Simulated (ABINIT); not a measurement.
# SnS2 (Berndtite-2T): G0W0 in ABINIT against the exchange cutoff

Wanted: the cheapest exchange cutoff that holds the gap of SnS2 (Berndtite-2T).

Method: PBE and many-body steps on it, plane waves, in ABINIT 10.8.3.

The database entry behind the starting cell differs from later determinations by our own check (c about 0.5 % short), so it need not match the best structure at ambient conditions.

## 1. Set-up

The structure is trigonal, space group P-3m1 (No. 164). The conventional cell has a = 3.639 Å, b = 3.639 Å, c = 5.868 Å, α = 90.00°, β = 90.00°, γ = 120.00°. Nearest to Sn lie 6 S at 2.56 Å. Nearest to S lie 3 Sn at 2.56 Å. Farther neighbours and most contacts between anions are not listed.

The cell and positions come from the Crystallography Open Database and are kept as given unless a step says otherwise.

## 2. Screening, 3×3×2 mesh, 122 bands, screening to 163.3 eV

This step: ABINIT 10.8.3; RPA screening on PBE, plane waves, norm-conserving pseudopotentials.

The RPA dielectric matrix is built and inverted for each q.

run.abi

```
acell 3*1.0 Angstrom
rprim 
  3.639000000016 -0.000000000004 0.000000000000
  -1.819500000005 3.151466444388 0.000000000000
  0.000000000000 0.000000000000 5.868000000000
ntypat 2
znucl 50 16
natom 3
typat 1 2 2
xred 
  0.000000000000 0.000000000000 0.000000000000
  0.333333333333 0.666666666667 0.250000000000
  0.666666666667 0.333333333333 0.750000000000
pp_dirpath "pseudos"
pseudos "Sn.upf, S.upf"
ecut 32
ngkpt 3 3 2
nshiftk 1
shiftk 0 0 0
kptopt 1
chksymbreak 0
istwfk *1
occopt 1
irdwfk 1
optdriver 3
nband 122
ecuteps 6
inclvkb 2
awtr 1
symchi 1
indata_prefix "in"
outdata_prefix "out"
tmpdata_prefix "tmp"
```

Command:

```bash
OMP_NUM_THREADS=1 mpirun -n 8 abinit run.abi > log
```

What it wrote:

```text
.Version 10.8.3 of ABINIT. v10.8.2 released Aug 2026.

 Symmetries : space group P-3 m 1 (#164); Bravais hP (primitive hexag.)
[... echo of the input left out ...]
== DATASET  1 ==================================================================
-   mpi_nproc: 8, omp_nthreads: 1 (-1 if OMP is not activated)

--- !DatasetInfo
iteration_state: {dtset: 1, }
dimensions: {natom: 3, nkpt: 6, mband: 122, nsppol: 1, nspinor: 1, nspden: 1, mpw: 3959, }
cutoff_energies: {ecut:  32.0, pawecutdg:  -1.0, }
electrons: {nelect:   2.60000000E+01, charge:   0.00000000E+00, occopt:   1.00000000E+00, tsmear:   1.00000000E-02, }

 SCREENING: Calculation of the susceptibility and dielectric matrices

 Based on a program developped by R.W. Godby, V. Olevano, G. Onida, and L. Reining.
 Incorporated in ABINIT by V. Olevano, G.-M. Rignanese, and M. Torrent.
.Using double precision arithmetic ; gwpc =  8

[... cell and pseudopotentials left out ...]
--------------------------------------------------------------------------------

 ==== K-mesh for the wavefunctions ====
 Number of points in the irreducible wedge :     6
[... list of points left out ...]
 Together with 12 symmetry operations and time-reversal symmetry
 yields    18 points in the full Brillouin Zone.

 ==== Q-mesh for the screening function ====
 Number of points in the irreducible wedge :     6
[... list of points left out ...]
 Together with 12 symmetry operations and time-reversal symmetry
 yields    18 points in the full Brillouin Zone.

 setmesh: FFT mesh size selected  =    24x   24x   45
          total number of points  =        25920

 vcoul_init : cutoff-mode = AUXILIARY_FUNCTION
 q-points for optical limit:   1
     1)      0.000010    0.000020    0.000030

- screening: taking advantage of time-reversal symmetry
- Maximum band index for partially occupied states nbvw = 13
- Remaining bands to be divided among processors   nbcw = 109
- Number of bands treated by each node ~13

 Number of electrons calculated from density =   26.0000; Expected =   26.0000
 average of density, n =  0.057252
 r_s =    1.6096
 omega_plasma =   23.0808 [eV]

 calculating chi0 at frequencies [eV] :
  1    0.000000E+00    0.000000E+00
  2    0.000000E+00    2.308084E+01

--------------------------------------------------------------------------------
  q-point number  1        q = ( 0.000000, 0.000000, 0.000000) [r.l.u.]
--------------------------------------------------------------------------------
[... chi0 elements left out ...]
 For q-point:  0.000010 0.000020 0.000030
  dielectric constant =  10.9883
  dielectric constant without local fields =  12.8020

  Average fulfillment of the sum rule on Im[epsilon] for q-point    1 :     80.17  [%]
[... wings left out ...]
  q-point number  2        q = ( 0.333333, 0.000000, 0.000000) [r.l.u.]
--------------------------------------------------------------------------------
[... chi0 elements left out ...]
  Average fulfillment of the sum rule on Im[epsilon] for q-point    2 :     87.55  [%]

 [... 4 further q-points ...]
```

It took 19 s on 8 MPI ranks of Intel Xeon Platinum 8488C (Sapphire Rapids), shared host; peak memory 1.3 GiB; 2.5 min of CPU time.

Numbers from this step:

```yaml
eps_infinity_with_local_fields_on_this_mesh_along_the_program_s_q_direction: 10.99
the_same_without_local_fields: 12.80
plasma_frequency: 23.08 eV
plane_waves_in_the_screening_matrix: 313
```

Local fields lower ε∞ by 14 %. On a Γ-centred mesh this coarse the value itself is usually too large, while a short band sum pulls it down.

## 3. 3.2 Ha

This step: G0W0 on PBE, plane waves, norm-conserving pseudopotentials.

Changes to run.abi since step 2:

```diff
@@ -24,8 +24,17 @@
 irdwfk 1
-optdriver 3
+optdriver 4
 nband 122
+gwcalctyp 0
+ecutsigx 3.2
+symsigma 1
+nkptgw 2
+kptgw 
+  0.0000000000 0.0000000000 0.0000000000
+  0.3333333333 0.0000000000 0.5000000000
+bdgw 
+  11 15
+  12 15
 ecuteps 6
-inclvkb 2
-awtr 1
-symchi 1
+irdscr 1
+ppmodel 1
 indata_prefix "in"
```

What it wrote:

```text
.Version 10.8.3 of ABINIT. v10.8.2 released Aug 2026.

 Symmetries : space group P-3 m 1 (#164); Bravais hP (primitive hexag.)
[... echo of the input left out ...]
== DATASET  1 ==================================================================
-   mpi_nproc: 8, omp_nthreads: 1 (-1 if OMP is not activated)

--- !DatasetInfo
iteration_state: {dtset: 1, }
dimensions: {natom: 3, nkpt: 6, mband: 122, nsppol: 1, nspinor: 1, nspden: 1, mpw: 3959, }
cutoff_energies: {ecut:  32.0, pawecutdg:  -1.0, }
electrons: {nelect:   2.60000000E+01, charge:   0.00000000E+00, occopt:   1.00000000E+00, tsmear:   1.00000000E-02, }

 SIGMA: Calculation of the GW corrections

 Based on a program developped by R.W. Godby, V. Olevano, G. Onida, and L. Reining.
 Incorporated in ABINIT by V. Olevano, G.-M. Rignanese, and M. Torrent.
.Using double precision arithmetic ; gwpc =  8

[... cell and pseudopotentials left out ...]
--------------------------------------------------------------------------------

 ==== K-mesh for the wavefunctions ====
 Number of points in the irreducible wedge :     6
[... list of points left out ...]
 Together with 12 symmetry operations and time-reversal symmetry
 yields    18 points in the full Brillouin Zone.

 ==== Q-mesh for screening function ====
 Number of points in the irreducible wedge :     6
[... list of points left out ...]
 Together with 12 symmetry operations and time-reversal symmetry
 yields    18 points in the full Brillouin Zone.

 vcoul_init : cutoff-mode = AUXILIARY_FUNCTION
 q-points for optical limit:   1
     1)      0.000010    0.000020    0.000030
 setmesh: FFT mesh size selected  =    20x   20x   40
          total number of points  =        16000

 Number of electrons calculated from density =   26.0000; Expected =   26.0000
 average of density, n =  0.057252
 r_s =    1.6096
 omega_plasma =   23.0808 [eV]

 === KS Band Gaps ===
  >>>> For spin  1
   Minimum direct gap =   1.9522 [eV], located at k-point      :   0.0000  0.0000  0.0000
   Fundamental gap    =   1.8905 [eV], Top of valence bands at :   0.0000  0.0000  0.0000
                                       Bottom of conduction at :   0.3333  0.0000  0.5000
 SIGMA fundamental parameters:
 PLASMON POLE MODEL  1
 number of plane-waves for SigmaX                  135
 number of plane-waves for SigmaC and W            135
 number of plane-waves for wavefunctions          3959
 number of bands                                   122
 number of independent spin polarizations            1
 number of spinorial components                      1
 number of k-points in IBZ                           6
 number of q-points in IBZ                           6
 number of symmetry operations                      12
 number of k-points in BZ                           18
 number of q-points in BZ                           18
 number of frequencies for dSigma/dE                 9
 frequency step for dSigma/dE [eV]                0.25
 number of omega for Sigma on real axis              0
 max omega for Sigma on real axis  [eV]           0.00
 zcut for avoiding poles [eV]                     0.10

 EPSILON^-1 parameters (SCR file):
 dimension of the eps^-1 matrix on file            313
 dimension of the eps^-1 matrix used               135
 number of plane-waves for wavefunctions          3959
 number of bands                                   122
 number of q-points in IBZ                           6
 number of frequencies                               2
 number of real frequencies                          1
 number of imag frequencies                          1

 matrix elements of self-energy operator (all in [eV])

 Perturbative Calculation

--- !SelfEnergy_ee
iteration_state: {dtset: 1, }
kpoint     : [   0.000,    0.000,    0.000, ]
spin       : 1
KS_gap     :    1.952
QP_gap     :    2.954
Delta_QP_KS:    1.001
data: !SigmaeeData |
     Band     E0 <VxcDFT>   SigX SigC(E0)      Z dSigC/dE  Sig(E)    E-E0       E
       11   3.379 -13.527 -15.632   2.218   0.771  -0.296 -13.440   0.087   3.466
       12   3.379 -13.527 -15.632   2.218   0.771  -0.296 -13.440   0.087   3.466
       13   3.772 -13.459 -15.882   2.211   0.772  -0.295 -13.623  -0.164   3.608
       14   5.724 -12.661  -8.060  -3.549   0.796  -0.256 -11.824   0.837   6.562
       15   7.427 -10.579  -6.062  -4.007   0.807  -0.239 -10.168   0.411   7.838

--- !SelfEnergy_ee
iteration_state: {dtset: 1, }
kpoint     : [   0.333,    0.000,    0.500, ]
spin       : 1
KS_gap     :    2.437
QP_gap     :    3.206
Delta_QP_KS:    0.769
data: !SigmaeeData |
     Band     E0 <VxcDFT>   SigX SigC(E0)      Z dSigC/dE  Sig(E)    E-E0       E
       12   2.696 -12.612 -15.183   2.362   0.772  -0.295 -12.774  -0.162   2.535
       13   3.225 -13.259 -15.475   2.227   0.772  -0.296 -13.251   0.008   3.233
       14   5.663 -12.432  -8.182  -3.273   0.794  -0.259 -11.655   0.777   6.439
       15   8.753 -10.737  -5.990  -4.123   0.802  -0.246 -10.237   0.500   9.253

== END DATASET(S) ==============================================================
================================================================================

 -outvars: echo values of variables after computation  --------
           etotal      0.0000000000E+00
            nband         122
             nkpt           6
          spgroup         164
 [... the other variables as echoed above ...]

 Calculation completed.
```

It took 5.7 s on 8 MPI ranks; peak memory 0.53 GiB; 43 s of CPU time.

Numbers from this step:

- G0W0 gap on the points computed: 2.831 eV
- starting gap on the mesh: 1.890 eV
- k of the valence top: 0, 0, 0
- k of the conduction bottom: 0.3333, 0, 0.5
- Z at the valence top: 0.772
- Z at the conduction bottom: 0.794
- least direct G0W0 gap on the computed points: 2.954 eV

## 4. 6.4 Ha

Changes to run.abi since step 3:

```diff
@@ -27,3 +27,3 @@
 gwcalctyp 0
-ecutsigx 3.2
+ecutsigx 6.4
 symsigma 1
```

What it wrote:

```text
.Version 10.8.3 of ABINIT. v10.8.2 released Aug 2026.

 Symmetries : space group P-3 m 1 (#164); Bravais hP (primitive hexag.)
[... echo of the input left out ...]
== DATASET  1 ==================================================================
-   mpi_nproc: 8, omp_nthreads: 1 (-1 if OMP is not activated)

--- !DatasetInfo
iteration_state: {dtset: 1, }
dimensions: {natom: 3, nkpt: 6, mband: 122, nsppol: 1, nspinor: 1, nspden: 1, mpw: 3959, }
cutoff_energies: {ecut:  32.0, pawecutdg:  -1.0, }
electrons: {nelect:   2.60000000E+01, charge:   0.00000000E+00, occopt:   1.00000000E+00, tsmear:   1.00000000E-02, }

 SIGMA: Calculation of the GW corrections

 Based on a program developped by R.W. Godby, V. Olevano, G. Onida, and L. Reining.
 Incorporated in ABINIT by V. Olevano, G.-M. Rignanese, and M. Torrent.
.Using double precision arithmetic ; gwpc =  8

[... cell and pseudopotentials left out ...]
--------------------------------------------------------------------------------

 ==== K-mesh for the wavefunctions ====
 Number of points in the irreducible wedge :     6
[... list of points left out ...]
 Together with 12 symmetry operations and time-reversal symmetry
 yields    18 points in the full Brillouin Zone.

 ==== Q-mesh for screening function ====
 Number of points in the irreducible wedge :     6
[... list of points left out ...]
 Together with 12 symmetry operations and time-reversal symmetry
 yields    18 points in the full Brillouin Zone.

 vcoul_init : cutoff-mode = AUXILIARY_FUNCTION
 q-points for optical limit:   1
     1)      0.000010    0.000020    0.000030
 setmesh: FFT mesh size selected  =    24x   24x   45
          total number of points  =        25920

 Number of electrons calculated from density =   26.0000; Expected =   26.0000
[...]
number of omega for Sigma on real axis              0
 max omega for Sigma on real axis  [eV]           0.00
 zcut for avoiding poles [eV]                     0.10

 EPSILON^-1 parameters (SCR file):
 dimension of the eps^-1 matrix on file            313
 dimension of the eps^-1 matrix used               313
 number of plane-waves for wavefunctions          3959
 number of bands                                   122
 number of q-points in IBZ                           6
 number of frequencies                               2
 number of real frequencies                          1
 number of imag frequencies                          1

 matrix elements of self-energy operator (all in [eV])

 Perturbative Calculation

--- !SelfEnergy_ee
iteration_state: {dtset: 1, }
kpoint     : [   0.000,    0.000,    0.000, ]
spin       : 1
KS_gap     :    1.952
QP_gap     :    2.765
Delta_QP_KS:    0.813
data: !SigmaeeData |
     Band     E0 <VxcDFT>   SigX SigC(E0)      Z dSigC/dE  Sig(E)    E-E0       E
       11   3.379 -13.527 -15.895   2.137   0.768  -0.302 -13.705  -0.178   3.201
       12   3.379 -13.527 -15.895   2.137   0.768  -0.302 -13.705  -0.178   3.201
       13   3.772 -13.459 -16.093   2.091   0.769  -0.300 -13.876  -0.418   3.355
[...]
--- !SelfEnergy_ee
iteration_state: {dtset: 1, }
kpoint     : [   0.333,    0.000,    0.500, ]
spin       : 1
KS_gap     :    2.437
QP_gap     :    3.068
Delta_QP_KS:    0.631
data: !SigmaeeData |
     Band     E0 <VxcDFT>   SigX SigC(E0)      Z dSigC/dE  Sig(E)    E-E0       E
[...]
14   5.663 -12.432  -8.628  -3.318   0.792  -0.263 -12.048   0.384   6.047
       15   8.753 -10.737  -6.199  -4.159   0.801  -0.249 -10.434   0.303   9.056

== END DATASET(S) ==============================================================
================================================================================

 -outvars: echo values of variables after computation  --------
           etotal      0.0000000000E+00
            nband         122
             nkpt           6
          spgroup         164
 [... the other variables as echoed above ...]

 Calculation completed.
```

Run time: 15 s. Hardware: 8 MPI ranks; peak memory 1.2 GiB; 2 min of CPU time.

This step gave:

```yaml
g0w0_gap_on_the_points_computed: 2.692 eV
starting_gap_on_the_mesh: 1.890 eV
k_of_the_valence_top: 0, 0, 0
k_of_the_conduction_bottom: 0.3333, 0, 0.5
z_at_the_valence_top: 0.769
z_at_the_conduction_bottom: 0.792
least_direct_g0w0_gap_on_the_computed_points: 2.765 eV
```

[end of part 1 of 2]

[Paths, hosts, dates, memory and timing lines, banners, echoed tables and standing remarks are left out of the program output.]

[Logs are printed without paths, hosts, clocks, repeated set-up lines and the standing remarks that a program may print on its own settings, such as how far it seeks lower states.]

[Runs of the session that timed out or met a known fault of the program may be left out.]

[Hosts, paths, dates, database ids (printed as entryN), source tags and the programs' standing remarks are cut or masked in the printed files.]

[G0W0 gaps are taken among the corrected bands and points alone; a level outside them can change the order at an edge.]

[Where the unnamed code stands beside ABINIT at settings called matched, ABINIT's density can come from a denser mesh and the files from another edition; pairs whose starting gaps differed by over 0.03 eV were left out, so agreement reads better than it is.]
